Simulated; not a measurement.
## Dielectric function and optical constants of KI

Wanted: where KI starts to absorb, how strongly, and its refractive index.

Main program and level: unnamed code; DFT, PBE, plane-wave PAW, default files, scalar-relativistic, independent-particle optical response without local fields.

This is a report of a sequence of runs, with most program output left out.

## Step 1: The starting structure

The structure is cubic, space group Fm-3m (No. 225). Conventional cell: a = 7.066 Å, b = 7.066 Å, c = 7.066 Å, α = 90.00°, β = 90.00°, γ = 90.00°. Nearest to I lie 6 K at 3.53 Å. Nearest to K lie 6 I at 3.53 Å. Farther neighbours and most contacts between anions are not listed.

Coordinates:

```cif
data_structure
_symmetry_space_group_name_H-M 'P 1'
_symmetry_Int_Tables_number 1
_cell_length_a 4.9961
_cell_length_b 4.9961
_cell_length_c 4.9961
_cell_angle_alpha 60.000
_cell_angle_beta 60.000
_cell_angle_gamma 60.000
_cell_volume 88.18
loop_
_atom_site_label
_atom_site_type_symbol
_atom_site_fract_x
_atom_site_fract_y
_atom_site_fract_z
_atom_site_occupancy
I1 I 0.50000 0.50000 0.50000 1
K2 K 0.00000 0.00000 0.00000 1
```

## Step 2: Ground state and bands

First the ground state: is it a metal or has it a gap?

This step: DFT, PBE, plane-wave PAW, default files, scalar-relativistic, ground state.

The input, input.yaml:

```yaml
crystal:
  lattice:
    - [0.0, 3.532775, 3.532775]
    - [3.532775, 0.0, 3.532775]
    - [3.532775, 3.532775, 0.0]
  atoms:
    - { symbol: I, position: [0.5, 0.5, 0.5] }
    - { symbol: K, position: [0.0, 0.0, 0.0] }
kpoints:
  mp_grid: { grid: [6, 6, 6] }
  band_path:
    path:
      - [[0.0, 0.0, 0.0], [0.5, 0.0, 0.5], [0.5, 0.25, 0.75], [0.375, 0.375, 0.75], [0.0, 0.0, 0.0], [0.5, 0.5, 0.5], [0.625, 0.25, 0.625], [0.5, 0.25, 0.75], [0.5, 0.5, 0.5], [0.375, 0.375, 0.75]]
      - [[0.625, 0.25, 0.625], [0.5, 0.0, 0.5]]
    npoints: 6
scf:
  occupations: { method: fermi_dirac, width: 0.05 }
  n_extra_bands: 6
hamiltonian:
  xc: pbe
  pseudopotentials: { kind: paw }
output:
  forces: true
  stress: true
  populations: true
  write_bands: true
  write_density: true
  write_potential: true
  elf: true
  volumetric_format: npy
```

Command:

```console
> dft run input.yaml --threads 4 --pin off --max-ram 8192MiB --backend cpu --events-out ev --progress --plain --runs-dir out
```

Run time: 1 s. Hardware: 4 threads of Intel Xeon Platinum 8488C (Sapphire Rapids), shared host; peak memory 0.42 GiB.

Numbers from this step:

```
free energy                  : -9053.6899 eV
Fermi energy                 : 4.301 eV
gap by band count            : 3.967 eV
electrons                    : 26
symmetry operations          : 48
pressure                     : 0.5858 GPa
gap on the k-mesh            : 3.967 eV
volume                       : 88.18 Å³
gap on the path              : 3.967 eV
least direct gap on the path : 3.967 eV
```

There is a gap, 3.97 eV on the path, so no carriers' term is needed. The cell is left with a pressure of 0.6 GPa, as it stands unrelaxed at this level.

The electronic bands at the labelled points (eV, zero at the Fermi level; v1 is the highest filled band, c1 the lowest empty one):

```
    point     v3     v2     v1    c1    c2    c3    c4
        Γ  -2.04  -2.04  -2.04  1.93  4.47  4.47  4.47
  halfway  -2.82  -2.24  -2.24  3.26  3.50  5.58  5.86
        X  -3.03  -2.40  -2.40  2.91  3.74  6.07  6.67
  halfway  -2.96  -2.52  -2.52  3.33  4.14  5.85  6.28
        W  -2.76  -2.76  -2.63  4.44  4.44  4.61  6.15
  halfway  -2.85  -2.76  -2.50  3.83  4.61  5.14  6.20
        K  -2.89  -2.79  -2.42  3.58  4.61  5.59  6.24
  halfway  -2.90  -2.34  -2.27  3.51  4.26  5.17  5.37
        Γ  -2.04  -2.04  -2.04  1.93  4.47  4.47  4.47
  halfway  -2.79  -2.21  -2.21  3.03  4.54  5.08  5.08
        L  -3.35  -2.37  -2.37  3.49  5.67  6.13  6.13
  halfway  -3.19  -2.55  -2.39  3.87  5.02  5.51  6.30
        U  -2.89  -2.79  -2.42  3.58  4.61  5.59  6.24
  halfway  -2.85  -2.76  -2.50  3.83  4.61  5.14  6.20
        W  -2.76  -2.76  -2.63  4.44  4.44  4.61  6.15
  halfway  -3.14  -2.58  -2.42  4.01  4.82  5.36  6.23
        L  -3.35  -2.37  -2.37  3.49  5.67  6.13  6.13
  halfway  -3.19  -2.55  -2.39  3.87  5.02  5.51  6.30
        K  -2.89  -2.79  -2.42  3.58  4.61  5.59  6.24
jump to U  -2.89  -2.79  -2.42  3.58  4.61  5.59  6.24
  halfway  -2.99  -2.52  -2.41  3.11  3.98  6.18  6.30
        X  -3.03  -2.40  -2.40  2.91  3.74  6.07  6.67
```

Valence density in the ac plane of the conventional cell at fractional y = 0.000, with atoms of I and K within 0.2 Å of it. It is the smooth field of the valence electrons, not physical close to the nuclei.

Ten steps, logarithmic in the rise over the least value, from '_' (0 e/Å³) to '@' (17 e/Å³), each cell a mean:
```
****==..____..--**@@@@##==::..____::++**
++==::______..::==****++--::..____..--++
--::..________..::------::..________..::
________________....::....______________
________________________________________
....________________________________....
::::..____________......__________..::::
==--::..______..::====--..______..::--==
%%**--::..____::==****++--..____..--++##
@@%%==::..____--++**##**==..____::--**@@
@@##==::..____::++******==..____..--**@@
**++--::..____..--++++==::______..::==**
----::..________..::--::..________..::--
::....______________________________....
________________________________________
________________........________________
....__________..::::::::..____________..
==--..______..::--====--::..______..::==
**++--..____..--++##%%**--::..____::==**
##**==..____::--**@@@@%%==::..____--++**
```

Electrostatic potential energy in the ac plane of the conventional cell at fractional y = 0.000, with atoms of I and K within 0.2 Å of it. With pseudopotentials it is smooth inside the atoms' cores, unlike the true potential.

Values in eV, 11 rows by 16 columns, each cell a mean:
```
-34 -22  -1   5   6   1 -12  -3   0 -11  -5   5   6   3 -12 -32
 -3   1   5   7   7   6   1  -5  -7  -2   5   7   7   6   3  -2
  6   6   7   8   8   7   7   6   6   6   7   8   8   7   7   6
 -2   2   6   7   7   6   4   2   1   3   5   7   7   7   4  -1
 -5 -12  -2   6   6   3  -8 -25 -29 -15   1   6   6   2 -10  -8
  7  -7  -8   5   6   2 -19 -37 -38 -29  -3   5   6  -1 -13   5
-10 -10   1   6   6   4  -3 -17 -20  -8   2   6   7   4  -7 -11
  3   5   7   8   7   7   5   4   4   5   6   7   8   7   6   3
  5   6   7   7   8   7   6   5   5   6   7   8   8   7   6   5
-11  -3   4   6   7   5  -3 -10 -10  -6   3   7   7   5   0  -9
-37 -27  -2   5   6  -1 -13   2   5  -9  -7   5   6   2 -16 -36
```

## Step 3: Spectrum

The spectrum is a sum over vertical transitions between filled and empty bands at the fixed density, so many empty bands are needed.

This step: DFT, PBE, plane-wave PAW, default files, scalar-relativistic, independent-particle optical response without local fields.

input.yaml, the sections that differ from step 2:

```yaml
kpoints:
  mp_grid: { grid: [6, 6, 6] }
scf:
  occupations: { method: fixed }
output:
  optics:
    e_range: [0, 22]
    de: 0.05
    sigma: 0.1
    nscf_kmesh: { grid: [10, 10, 10] }
    bands: { spectra_wanted_up_to: 22 }
# crystal, hamiltonian: as in step 2
```

It took 9.4 s on 4 threads; peak memory 0.97 GiB.

This step gave:

- electronic dielectric constant ε∞, mean over x, y and z (by symmetry where fewer were run): 3.239
- absorption onset, first axis (α over 10⁴ cm⁻¹, or the direct gap if that lies higher): 3.968 eV
- main peak of Im epsilon, first axis: 7.731 eV
- centre of weight of the strongest loss peak in the window: 10.22 eV
- least direct gap on the mesh: 3.967 eV
- bands summed: 55
- spectra valid up to: 30.39 eV
- program's estimate of the k-sum error in Im epsilon: 0.06 %
- electrons in the f-sum: 19.99

The Im ε, any direction has structure finer than the step of the table below, so its rows give means over 0.5 eV, whole bins alone (the curve runs from 0 to 22 eV). Peaks (eV: height): 5.95: 6.62, 7.75: 6.82, 10.90: 1.47, 13.00: 1.77, 20.60: 1.81.

Im ε, any direction against photon energy; means over each step:

```csv
photon energy (eV),"Im ε, any direction"
3.5,7.3e-6
4.0,0.194
4.5,0.682
5.0,1.07
5.5,3.22
6.0,6.39
6.5,5.05
7.0,3.51
7.5,5.42
8.0,4.72
8.5,3.43
9.0,2.95
9.5,1.38
10.0,0.550
10.5,0.689
11.0,1.14
11.5,0.503
12.0,0.438
12.5,1.30
13.0,1.59
13.5,0.894
14.0,0.562
14.5,0.296
15.0,0.289
15.5,0.359
16.0,0.306
16.5,0.251
17.0,0.279
17.5,0.470
18.0,0.582
18.5,0.612
19.0,0.747
19.5,0.895
20.0,0.918
20.5,1.60
21.0,0.891
21.5,0.507
```

Table of Re ε, any direction by photon energy:

```
photon energy (eV)  Re ε, any direction
               0.0                 3.24
               0.5                 3.25
               1.0                 3.28
               1.5                 3.34
               2.0                 3.43
               2.5                 3.56
               3.0                 3.76
               3.5                 4.06
               4.0                 4.73
               4.5                 5.04
               5.0                 5.70
               5.5                 7.23
               6.0                 4.47
               6.5                 1.19
               7.0                 2.22
               7.5                 2.83
               8.0                -1.40
               8.5               -0.254
               9.0                -1.41
               9.5                -1.54
              10.0               -0.478
              10.5                0.436
              11.0              -0.0816
              11.5                0.362
              12.0                 1.07
              12.5                 1.15
              13.0                0.455
              13.5               -0.275
              14.0                0.220
              14.5                0.350
              15.0                0.688
              15.5                0.709
              16.0                0.765
              16.5                0.913
              17.0                 1.11
              17.5                 1.21
              18.0                 1.14
              18.5                 1.18
              19.0                 1.20
              19.5                 1.11
              20.0                 1.37
              20.5                 1.06
              21.0                0.121
              21.5                0.858
              22.0                0.676
```

Values under 1 per cm are given as 1. Table of absorption coefficient, any direction by photon energy:

```
photon energy (eV)  absorption coefficient, any direction (1/cm)
              0.00                                             1
              1.00                                             1
              2.00                                             1
              3.00                                             1
              4.00                                         14743
              5.00                                         1.1e5
              6.00                                         8.1e5
              7.00                                         6.8e5
              8.00                                         1.4e6
              9.00                                         1.4e6
             10.00                                         7.9e5
             11.00                                         9.3e5
             12.00                                         1.9e5
             13.00                                         1.1e6
             14.00                                         6.2e5
             15.00                                         2.5e5
             16.00                                         2.8e5
             17.00                                         2.1e5
             18.00                                         4.8e5
             19.00                                         6.3e5
             20.00                                         6.7e5
             21.00                                         1.3e6
             22.00                                         2.2e6
```

The reflectivity at normal incidence, any direction has structure finer than the step of the table below, so its rows give means over 0.5 eV, whole bins alone (the curve runs from 0 to 22 eV). Peaks (eV: height): 6.25: 29.2, 7.95: 38.1, 9.55: 52.9, 11.10: 21.6, 13.50: 26.7, 20.90: 15.4.

The reflectivity at normal incidence, any direction by photon energy; means over each step:

photon energy (eV), reflectivity at normal incidence, any direction (%) and a bar:
```
      0.5        8.2 #####
      1.0        8.3 #####
      1.5        8.6 #####
      2.0        8.9 #####
      2.5        9.5 #####
      3.0       10.2 ######
      3.5       11.4 #######
      4.0       13.5 ########
      4.5       15.0 #########
      5.0       17.5 ##########
      5.5       23.6 ##############
      6.0       28.4 #################
      6.5       26.0 ###############
      7.0       18.3 ###########
      7.5       25.9 ###############
      8.0       35.7 #####################
      8.5       28.8 #################
      9.0       36.1 ######################
      9.5       49.9 ##############################
     10.0       38.6 #######################
     10.5        7.8 ####
     11.0       16.8 ##########
     11.5        9.7 ######
     12.0        1.8 #
     12.5        7.0 ####
     13.0       13.4 ########
     13.5       21.5 #############
     14.0       12.1 #######
     14.5        7.5 ####
     15.0        1.9 #
     15.5        1.7 #
     16.0        1.2 
     16.5        0.5 
     17.0        0.5 
     17.5        1.3 
     18.0        1.8 #
     18.5        2.0 #
     19.0        2.7 #
     19.5        3.7 ##
     20.0        3.8 ##
     20.5       10.3 ######
     21.0       12.1 #######
     21.5        2.3 #
```

The loss function −Im 1/ε at q → 0, any direction has structure finer than the step of the table below, so its rows give means over 0.5 eV, whole bins alone (the curve runs from 0 to 22 eV). Peaks (eV: height): 10.20: 2.41, 11.35: 1.82, 14.30: 2.05, 21.10: 1.34.

Table of loss function −Im 1/ε at q → 0, any direction by energy loss; means over each step:

energy loss (eV), loss function −Im 1/ε at q → 0, any direction and a bar:
```
      3.5       0.00 
      4.0       0.01 
      4.5       0.03 
      5.0       0.03 #
      5.5       0.05 #
      6.0       0.10 ##
      6.5       0.19 ####
      7.0       0.21 ####
      7.5       0.15 ###
      8.0       0.21 ####
      8.5       0.29 #####
      9.0       0.29 #####
      9.5       0.35 #######
     10.0       1.29 ########################
     10.5       1.14 #####################
     11.0       0.89 #################
     11.5       1.44 ###########################
     12.0       0.39 #######
     12.5       0.45 ########
     13.0       0.56 ###########
     13.5       1.20 #######################
     14.0       1.60 ##############################
     14.5       1.43 ###########################
     15.0       0.56 ##########
     15.5       0.57 ###########
     16.0       0.46 #########
     16.5       0.29 #####
     17.0       0.22 ####
     17.5       0.28 #####
     18.0       0.35 ######
     18.5       0.34 ######
     19.0       0.37 #######
     19.5       0.43 ########
     20.0       0.35 #######
     20.5       0.47 #########
     21.0       1.05 ####################
     21.5       0.51 ##########
```

Optical constants at common wavelengths, from n + ik = √ε:

```
wavelength (nm)     n      k  R (%)        1/α
           1550  1.81  0.000    8.3  over 1 mm
           1064  1.82  0.000    8.4  over 1 mm
            633  1.85  0.000    8.9  over 1 mm
            405  1.95  0.000   10.3  over 1 mm
            365  2.00  0.000   11.1  over 1 mm
            248  2.40  0.219   17.3      90 nm
            193  1.89  1.466   28.0      10 nm
```

Rows near the edge hang on the gap, which this functional as a rule makes too small, and phonon-assisted absorption is left out.

A film 1 µm thick would pass 83 % of daylight and look colourless in transmission (x = 0.314, y = 0.331).

The f-sum over the summed bands holds 20.0 of the cell's 26 electrons outside the frozen cores, 20 of which lie in bands more than 12 eV below the Fermi level, whose transitions come at higher energies. Up to 22 eV the strength has a mean oscillator energy of 9.1 eV, close to the main peak.

## Step 4: Static response with local fields

Perturbation theory gives the static response with local fields and the functional's kernel, and it needs no empty bands.

This step: DFT, PBE, plane-wave PAW, default files, scalar-relativistic, static field response by perturbation theory with local fields.

input.yaml, the sections that differ from step 3:

```yaml
dielectric: {}
# crystal, kpoints, scf, hamiltonian: as in step 3
# output: removed
```

Run time: 9.9 s. Hardware: 4 threads; peak memory 0.58 GiB.

This step gave:

```
electronic dielectric constant ε∞, mean over x, y and z (by symmetry where fewer were run) : 2.873
```

ε∞ with local fields:

```
2.87 0.00 0.00
0.00 2.87 0.00
0.00 0.00 2.87
```

Diagonal elements. Born, by row:

| atom | Z*xx (e) | Z*yy (e) | Z*zz (e) |
| --- | --- | --- | --- |
| I1 | -1.142 | -1.142 | -1.142 |
| K2 | 1.142 | 1.142 | 1.142 |

Mean Born charges are I -1.14 and K +1.14, against formal valences of -1 and +1. The largest lies a little above its ionic value.

## Step 5: Summary of results

| Quantity | Value |
| --- | --- |
| gap on the path | 3.97 eV |
| least direct gap on the path | 3.97 eV |
| electronic dielectric constant ε∞, mean over x, y and z (by symmetry where fewer were run) (independent particles) | 3.24 |
| absorption onset, first axis (α over 10⁴ cm⁻¹, or the direct gap if that lies higher) | 3.97 eV |
| main peak of Im epsilon, first axis | 7.73 eV |
| centre of weight of the strongest loss peak in the window, first axis | 10.2 eV |
| electronic dielectric constant ε∞, mean over x, y and z (by symmetry where fewer were run) (static response with local fields) | 2.87 |

At this level (PBE, independent particles) KI has ε∞ = 3.24 (2.87 with local fields) and n = 1.81 at 1550 nm; absorption sets in near 4.0 eV, and Im ε peaks at 7.7 eV. The gap on the path is direct, 3.97 eV. Absorption passes 10⁴ cm⁻¹ from the direct gap on, 3.97 eV, in the ultraviolet, so the visible is passed. The strongest loss structure up to 22 eV has its centre of weight at 10.2 eV; a free-electron gas of the 20.0 electrons in the f-sum would put its plasmon at 17.7 eV. Distinct maxima of Im ε, read by a parabola through the highest points, lie at 5.97 eV (6.6), 7.73 eV (6.8), 8.55 eV (3.6) and 20.60 eV (1.8). The f-sum over the summed bands holds 20.0 of the cell's 26 electrons outside the frozen cores, 20 of which lie in bands more than 12 eV below the Fermi level, whose transitions come at higher energies. Up to 22 eV the strength has a mean oscillator energy of 9.1 eV, close to the main peak. A film 1 µm thick would pass 83 % of daylight and look colourless in transmission (x = 0.314, y = 0.331). With local fields and the functional's kernel the static response is 2.87 against 3.24 for independent particles (-11 %). In the base spectrum excitons and phonon-assisted transitions are missing, and so are local fields; PBE gaps are as a rule too small, which pulls the onset down and ε∞ up. In the base run ε includes the program's bounded estimate of what the bands above those summed add. Spin-orbit coupling is left out although heavy atoms are present.

[Logs are printed without paths, hosts, clocks, repeated set-up lines and the standing remarks that a program may print on its own settings, such as how far it seeks lower states.]

[Hosts, paths, dates, database ids (printed as entryN), source tags and the programs' standing remarks are cut or masked in the printed files.]
